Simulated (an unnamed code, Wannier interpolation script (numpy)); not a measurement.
# VRu: Hall response under strain, part 2 of 3

Aim: follow the Hall conductivities of VRu as the cell is strained.

unnamed code; PBE, plane waves, spinors with spin–orbit coupling; Wannier interpolation.

So far. Step 4 (Sums over the zone): On the meshes from coarse to fine the spin Hall component z:xy at 200 K reads 6, -12 and 12 (hbar/e) S/cm. The value is small, and the last step changes it by about 24. Step 5 (The state with spin–orbit coupling, the unnamed code): The largest moment ends at 0.32 μB, far under the largest typed one.

### Step 6. Wannier functions

Level of this step: PBE plane-wave DFT on spinors with spin-orbit coupling, norm-conserving fully relativistic potentials; Wannier functions (unnamed code).

The Wannier step is made anew for this run.

Trial orbitals: V 4s, V 4p, V 3d, Ru 5s, Ru 5p and Ru 4d (36 spinor functions). The windows are counted from the Fermi energy of the run before: outer to 44.2 eV above it, frozen to 3.0 eV.

input.yaml

```yaml
crystal:
  lattice:
    - [3.05165597, 0.0, 0.0]
    - [0.0, 3.05165597, 0.0]
    - [0.0, 0.0, 2.8704]
  atoms:
    - { symbol: V, position: [0.5, 0.5, 0.5], spin: 1.5, spin_axis: [0.0, 0.0, 1.0] }
    - { symbol: Ru, position: [0.0, 0.0, 0.0], spin: 1.5, spin_axis: [0.0, 0.0, 1.0] }
kpoints:
  mp_grid: { grid: [7, 7, 7] }
scf:
  occupations: { method: fermi_dirac, width: 0.05 }
  n_extra_bands: 25
  max_iter: 120
hamiltonian:
  xc: pbe
  pseudopotentials: { kind: nc_fr }
magnetization:
  noncollinear: true
  spin_orbit: true
basis:
  ecutwfc: 910.0
checkpoint:
  read: ck
  post_process_only: true
output:
  wannier:
    kmesh: [5, 5, 5]
    projections:
      - { species: V, l: s, shell: 4 }
      - { species: V, l: p, shell: 4 }
      - { species: V, l: d, shell: 3 }
      - { species: Ru, l: s, shell: 5 }
      - { species: Ru, l: p, shell: 5 }
      - { species: Ru, l: d, shell: 4 }
    seedname: w
    disentanglement: { window: [12.96, 65.31], frozen_window: [12.96, 24.13] }
```

The run is started by

```
> dft run input.yaml --threads 2 --pin off --max-ram 5120MiB --backend cpu --events-out ev --progress --plain --runs-dir out
```

Numbers of over 12 decimals in the logs are rounded to 6 here.

What it wrote:

```text
[...]
V: the file doesn't list 4p, so it is added from the neutral free atom
Ru: the file doesn't list 5p, so it is added from the neutral free atom
[...]
Crystal: 2 atoms, lattice volume = 26.731 Å³
Basis set: ecut = 910 eV, 1655 PW (Γ)
Bands: 54, of which v1, the nominal top of the filled ones, is band 29 counted from 1 (28 counted from 0)
Symmetry: 8 space group operations + 8 with time reversal
[...]
--- Band table (eV; the first three rows and the last of 40) ---
  k-point 0: bands = [... 25 lower, 19.2907, 19.3277, 19.4093, 21.3844, 21.6406, 22.0517, 22.2234, 23.2469, ... 21 higher]
  k-point 1: bands = [... 25 lower, 19.1415, 19.2071, 19.2676, 21.6125, 21.6758, 21.8456, 21.8678, 22.4938, ... 21 higher]
  k-point 2: bands = [... 25 lower, 18.9389, 19.3311, 19.4083, 20.6980, 20.8690, 21.2699, 21.3561, 21.5698, ... 21 higher]
  k-point 39: bands = [... 25 lower, 18.9537, 19.0352, 19.2660, 21.3353, 21.3676, 21.7455, 21.8178, 22.4853, ... 21 higher]
[key lines of the parts left out:]
Magnetization: |M| = 0.3568 μB,  M = (+0.0000, +0.0000, +0.3568) μB
Free energy (F): -4759.021180 eV
Fermi energy:    21.133555 eV
```

It took 93 s on 2 threads of Arm Neoverse V2, shared host; peak memory 1.4 GiB; 3 min of CPU time.

The run warns that some states missed the solver's threshold; the test on the path below shows whether that reached the model.

The run wrote the overlaps, projections and energies for the next step.

### Step 7. Berry-phase sums

The script again builds its own model from the overlaps and sums it.

berry.in

```
seed = w
model = projections
fermi_energy = 21.13356
temperature = 200
threads = 2
electrons = 13
moments = 0.000 -0.000 0.324  0.000 -0.000 -0.009
meshes = 15 15 15  35 35 35  55 55 55
reduce_mesh = true
outer_window = 12.96 64.65
frozen_window = 12.96 24.13
subspace_iterations = 15
spread_steps = 150
start = atomic
broadening = 0.1
plane = -0.0 -0.5 -0.5  0 1 0  0 0 1
plane_points = 61
node_window = 0.2
node_mesh = 14
tight_binding_limit = true
bands_file = bands.tsv
path = 0 0 0  0 0.5 0  0.5 0.5 0  0 0 0  0 0 0.5  0 0.5 0.5
check_window = 1.5
```

The run is started by

```
> python berry.py berry.in
```

What it wrote:

```text
Wannier interpolation of Berry-phase quantities

 bands 86, functions 36, k-points 125 (5 5 5), neighbours 6
 states in the outer window: 64 to 69; frozen: 20 to 24
 subspace: Omega_I = 27.4133 A^2 after 15 iterations; least singular value of the projections 3.35e-02; spread descent 60 steps; share on the trial orbitals 0.9874
 total spread 44.1559 A^2
   n      centre (A)                     spread (A^2)
   1    1.5259    1.5259    1.4352     1.5866
   2    1.5258    1.5258    1.4352     1.5971
   3    1.5258    1.5258    1.4352     1.9074
   4    1.5258    1.5258    1.4351     1.9213
   5    1.5258    1.5258    1.4352     1.8891
   6    1.5258    1.5258    1.4352     1.9017
[...]
sums are averaged over 16 operations of the point group (8 with time reversal)
 Fermi level of the model for 13 electrons at 200 K: 21.1479 eV (+14 meV from the typed one)

 bands on the path within 1.5 eV of the Fermi level: miss against the run's own, r.m.s. 18.1 meV, largest 162 meV (1193 levels)
 model ready after 17 s

 anomalous Hall conductivity at the Fermi level (S/cm)
   mesh            T = 0: yz          zx          xy    |  T: yz          zx          xy       seconds   points summed
   15   15   15          0.0         0.0       205.4  |         0.0         0.0      -306.3       4.5      3375
   35   35   35          0.0         0.0       124.7  |         0.0         0.0       -40.0       6.4      5000
   55   55   55          0.0         0.0       455.9  |         0.0         0.0        -0.3      19.8     15750
 mesh 15 15 15: spin Hall z:xy x:yz y:zx     372.4     174.7     120.7; orbital    4510.8    4753.1    5405.6; Nernst   0.000   0.000   4.387
 mesh 35 35 35: spin Hall z:xy x:yz y:zx     154.7     206.0     295.4; orbital    4934.1    4706.3    5086.4; Nernst   0.000   0.000   2.299
 mesh 55 55 55: spin Hall z:xy x:yz y:zx     163.4     134.0     269.4; orbital    4851.7    4692.9    5164.5; Nernst   0.000   0.000   1.422
 without the off-diagonal position elements, mesh 35 35 35, at T:         0.0         0.0       -38.2
 largest part removed by the averaging on the shifted mesh 15 15 15 (noise of model and mesh): ahc 52, shc 269, ohc 158

 at the Fermi level, T = 200 K: states below 13.000, density of states 3.052 /eV a cell
 anomalous Nernst conductivity yz zx xy (A/(m K)):     0.000     0.000     1.422
 plasma energies xx yy zz (eV):    5.440    5.440    6.643
 spin moment of the model (muB):    0.000    0.000    0.399
 orbital moment about the atoms (muB):   0.0000   0.0000  -0.0103
 spin Hall conductivity ((hbar/e) S/cm); rows current, columns field
   x         0.0        0.0        0.0
             0.0        0.0      134.0
             0.0     -269.4        0.0
   y         0.0        0.0     -134.0
             0.0        0.0        0.0
           269.4        0.0        0.0
   z         0.0      163.4        0.0
          -163.4        0.0        0.0
             0.0        0.0        0.0
 orbital (atom-centred) Hall conductivity ((hbar/e) S/cm); rows current, columns field
   x         0.0        0.0        0.0
             0.0        0.0     4692.9
             0.0    -5164.5        0.0
   y         0.0        0.0    -4692.9
             0.0        0.0        0.0
          5164.5        0.0        0.0
   z         0.0     4851.7        0.0
         -4851.7        0.0        0.0
             0.0        0.0        0.0
[...]
curvature map on 61 x 61 points: largest |Omega| x y z (A^2)        0.0      607.9     1022.3

 touching points of neighbouring bands within 0.2 eV: 40 found (12 s; the search isn't exhaustive)
    k (fractional)              lower band  E-EF (eV)  Chern number
  -0.4895  -0.4878   0.0000       10      -0.096 line or unresolved
   0.4713   0.4575  -0.5000       13       0.134 line or unresolved
   0.4575   0.4713  -0.5000       13       0.134 line or unresolved
   0.4999  -0.4999   0.1785       14       0.018 line or unresolved
  -0.2728   0.3003   0.0000       14      -0.153 line or unresolved
   0.3003  -0.2728   0.0000       14      -0.153 line or unresolved
  -0.0438  -0.1881   0.3019       14       0.089 line or unresolved
  -0.1881  -0.0438   0.3019       14       0.089 line or unresolved
  -0.4147  -0.4892   0.0000       12      -0.053 line or unresolved
  -0.4892  -0.4146   0.0000       12      -0.054 line or unresolved
   0.0000  -0.1335  -0.2757       15       0.078 line or unresolved
  -0.1335   0.0000  -0.2757       15       0.078 line or unresolved
   0.4962  -0.4455   0.5000       13       0.135 line or unresolved
  -0.4768  -0.4768   0.2331       13       0.081 line or unresolved
  -0.4923  -0.4462   0.5000       13       0.135 line or unresolved
  -0.4462  -0.4923   0.5000       13       0.135 line or unresolved
   0.1335   0.0000   0.2757       15       0.078 line or unresolved
   0.0000   0.1335   0.2757       15       0.078 line or unresolved
  -0.0438  -0.1881  -0.3019       14       0.089 line or unresolved
   0.2287  -0.2021   0.0000       14       0.008 line or unresolved
  -0.2021   0.2287   0.0000       14       0.008 line or unresolved
   0.1881   0.0438   0.3019       14       0.089 line or unresolved
   0.0438   0.1881   0.3019       14       0.089 line or unresolved
   0.1335   0.0000  -0.2757       15       0.078 line or unresolved
   0.0000   0.1335  -0.2757       15       0.078 line or unresolved
  -0.4999  -0.4999  -0.1785       14       0.018 line or unresolved
  -0.1427   0.0000   0.3625       16       0.051 line or unresolved
   0.0000  -0.1427   0.3625       16       0.051 line or unresolved
   0.2894  -0.2894   0.0856       15       0.198 line or unresolved
  -0.2894   0.2894   0.0856       15       0.198 line or unresolved
  -0.1881  -0.0438  -0.3019       14       0.089 line or unresolved
   0.2322  -0.1289   0.5000       15       0.169 line or unresolved
  -0.1289   0.2322   0.5000       15       0.169 line or unresolved
  -0.1881   0.0438  -0.3019       14       0.089 line or unresolved
   0.0438  -0.1881  -0.3019       14       0.089 line or unresolved
   0.0987   0.2215  -0.5000       13      -0.137 line or unresolved
   0.2215   0.0987  -0.5000       13      -0.137 line or unresolved
  -0.2733   0.2733   0.0684       13      -0.119 line or unresolved
   0.2733  -0.2733   0.0684       13      -0.119 line or unresolved
   0.2665  -0.3136   0.0000       14      -0.166 line or unresolved

 done after 70 s
```

Elapsed: 71 s, on 2 threads; peak memory 0.57 GiB; 1.8 min of CPU time.

The model follows the run's bands within 1.5 eV of the Fermi energy to 18 meV r.m.s. and 162 meV at worst, inside the 50 and 400 meV that were set as limits.

On the meshes from coarse to fine the Hall conductivity along the spin axis at 200 K reads -306, -40 and 0 S/cm. The value is small, and the last step changes it by about 40.

On the meshes from coarse to fine the spin Hall component z:xy at 200 K reads 372, 155 and 163 (hbar/e) S/cm. The last step changes it by about 5 %.

### Step 8. SCF on spinors, the unnamed code

The cell is changed (axial strain +0.080, counted from the unstrained cell), and the chain is run anew.

Starting order: parallel moments, majority spin along (0.00, 0.00, 1.00).

The cell differs from the one that the last finished run ended in (a 3.052 → 2.877 Å, b 3.052 → 2.877 Å, c 2.870 → 3.229 Å).

input.yaml, the sections that differ from step 6:

```yaml
crystal:
  lattice:
    - [2.87712884, 0.0, 0.0]
    - [0.0, 2.87712884, 0.0]
    - [0.0, 0.0, 3.2292]
  atoms:
    - { symbol: V, position: [0.5, 0.5, 0.5], spin: 1.5, spin_axis: [0.0, 0.0, 1.0] }
    - { symbol: Ru, position: [0.0, 0.0, 0.0], spin: 1.5, spin_axis: [0.0, 0.0, 1.0] }
kpoints:
  mp_grid: { grid: [7, 7, 7] }
  band_path:
    path:
      - [0.0, 0.0, 0.0]
      - [0.0, 0.5, 0.0]
      - [0.5, 0.5, 0.0]
      - [0.0, 0.0, 0.0]
      - [0.0, 0.0, 0.5]
      - [0.0, 0.5, 0.5]
    npoints: 15
output:
  write_bands: true
  eigenvalues: true
checkpoint:
  write: ck
# scf, hamiltonian, magnetization, basis: as in step 6
```

The run is started by

```
> dft run input.yaml --threads 2 --pin off --max-ram 5120MiB --backend cpu --events-out ev --progress --plain --runs-dir out
```

What it wrote:

```text
[...]
Crystal: 2 atoms, lattice volume = 26.731 Å³
Basis set: ecut = 910 eV, 1671 PW (Γ)
Bands: 54, of which v1, the nominal top of the filled ones, is band 29 counted from 1 (28 counted from 0)
Symmetry: 8 space group operations + 8 with time reversal
[...]
k-points: 40 of 343 (time reversal used)
[...]
k-point 0: bands = [... 25 lower, 18.9461, 19.8048, 19.8715, 21.0940, 21.2607, 22.1578, 22.3051, 23.1699, ... 21 higher]
  k-point 1: bands = [... 25 lower, 18.9990, 19.9241, 19.9871, 20.7713, 20.9369, 22.1276, 22.2741, 22.8772, ... 21 higher]
  k-point 2: bands = [... 25 lower, 19.1665, 19.9474, 20.1086, 20.2798, 20.3335, 21.8683, 21.9622, 21.9830, ... 21 higher]
  k-point 39: bands = [... 25 lower, 19.0512, 19.1116, 19.2260, 21.1367, 21.2476, 21.9795, 22.0532, 22.3332, ... 21 higher]
[key lines of the parts left out:]
SCF converged after 23 iterations
Magnetization: |M| = 0.2933 μB,  M = (-0.0000, +0.0000, +0.2933) μB
Free energy (F): -4758.971970 eV
Fermi energy:    20.948620 eV
```

Elapsed: 66 s, on 2 threads; peak memory 0.53 GiB.

Read from the output:

| Item | Value |
| --- | --- |
| Fermi energy | 20.95 eV |
| magnetization | 0.2933 μB |

The largest moment ends at 0.22 μB, far under the largest typed one.

### Step 9. Overlaps and projections

The Wannier step is made anew for this run.

Trial orbitals: V 4s, V 4p, V 3d, Ru 5s, Ru 5p and Ru 4d (36 spinor functions). The windows are counted from the Fermi energy of the run before: outer to 44.2 eV above it, frozen to 3.0 eV.

input.yaml, the sections that differ from step 8:

```yaml
kpoints:
  mp_grid: { grid: [7, 7, 7] }
checkpoint:
  read: ck
  post_process_only: true
output:
  wannier:
    kmesh: [5, 5, 4]
    projections:
      - { species: V, l: s, shell: 4 }
      - { species: V, l: p, shell: 4 }
      - { species: V, l: d, shell: 3 }
      - { species: Ru, l: s, shell: 5 }
      - { species: Ru, l: p, shell: 5 }
      - { species: Ru, l: d, shell: 4 }
    seedname: w
    disentanglement:
      window: [12.96, 65.12]
      frozen_window: [12.96, 23.95]
      conv_tol: 1.0e-07
      mix: 1.0
    minimise: true
    conv_tol: 1.0e-05
    max_iter: 1500
    write_tb: true
    ahc: { kmesh: [15, 15, 12], sigma_tolerance_s_per_cm: 10.0 }
# crystal, scf, hamiltonian, magnetization, basis: as in step 8
```

What it wrote:

```text
[...]
V: the file doesn't list 4p, so it is added from the neutral free atom
Ru: the file doesn't list 5p, so it is added from the neutral free atom
[...]
Crystal: 2 atoms, lattice volume = 26.731 Å³
Basis set: ecut = 910 eV, 1671 PW (Γ)
Bands: 54, of which v1, the nominal top of the filled ones, is band 29 counted from 1 (28 counted from 0)
Symmetry: 8 space group operations + 8 with time reversal
[...]
k-point 0: bands = [... 25 lower, 18.9461, 19.8048, 19.8715, 21.0940, 21.2607, 22.1578, 22.3051, 23.1699, ... 21 higher]
  k-point 1: bands = [... 25 lower, 18.9990, 19.9241, 19.9871, 20.7713, 20.9369, 22.1276, 22.2741, 22.8772, ... 21 higher]
  k-point 2: bands = [... 25 lower, 19.1665, 19.9474, 20.1086, 20.2798, 20.3335, 21.8683, 21.9622, 21.9830, ... 21 higher]
  k-point 39: bands = [... 25 lower, 19.0512, 19.1116, 19.2260, 21.1367, 21.2476, 21.9795, 22.0532, 22.3332, ... 21 higher]
[...]
[key lines of the parts left out:]
Magnetization: |M| = 0.2933 μB,  M = (+0.0000, -0.0000, +0.2933) μB
Free energy (F): -4758.971970 eV
Fermi energy:    20.948620 eV
```

Run time: 4.1 min. Hardware: 2 threads; peak memory 1.1 GiB.

Read from the output:

- gauge-invariant spread: 27.02 Å²
- total spread: 32.80 Å²
- line searches of the spread: 33
- subspace iterations: 108
- mean miss of frozen states between mesh points: 0.003752 eV

The run warns that some states missed the solver's threshold; the test on the path below shows whether that reached the model.

[end of part 2 of 3]

[Logs and program files are shortened in this print: banners, set-up blocks, solver, clock and traceback lines can be left out without a mark of their own.]

[Logs are printed without paths, hosts, clocks, repeated set-up lines and the standing remarks that a program may print on its own settings, such as how far it seeks lower states.]

[Hosts, paths, dates, database ids (printed as entryN), source tags and the programs' standing remarks are cut or masked in the printed files.]

[Where a cell is said to come from a database of computed structures, the database is the Materials Project.]

[Lattice constants of own cells that a recipe calls measured were typed without a cited source.]
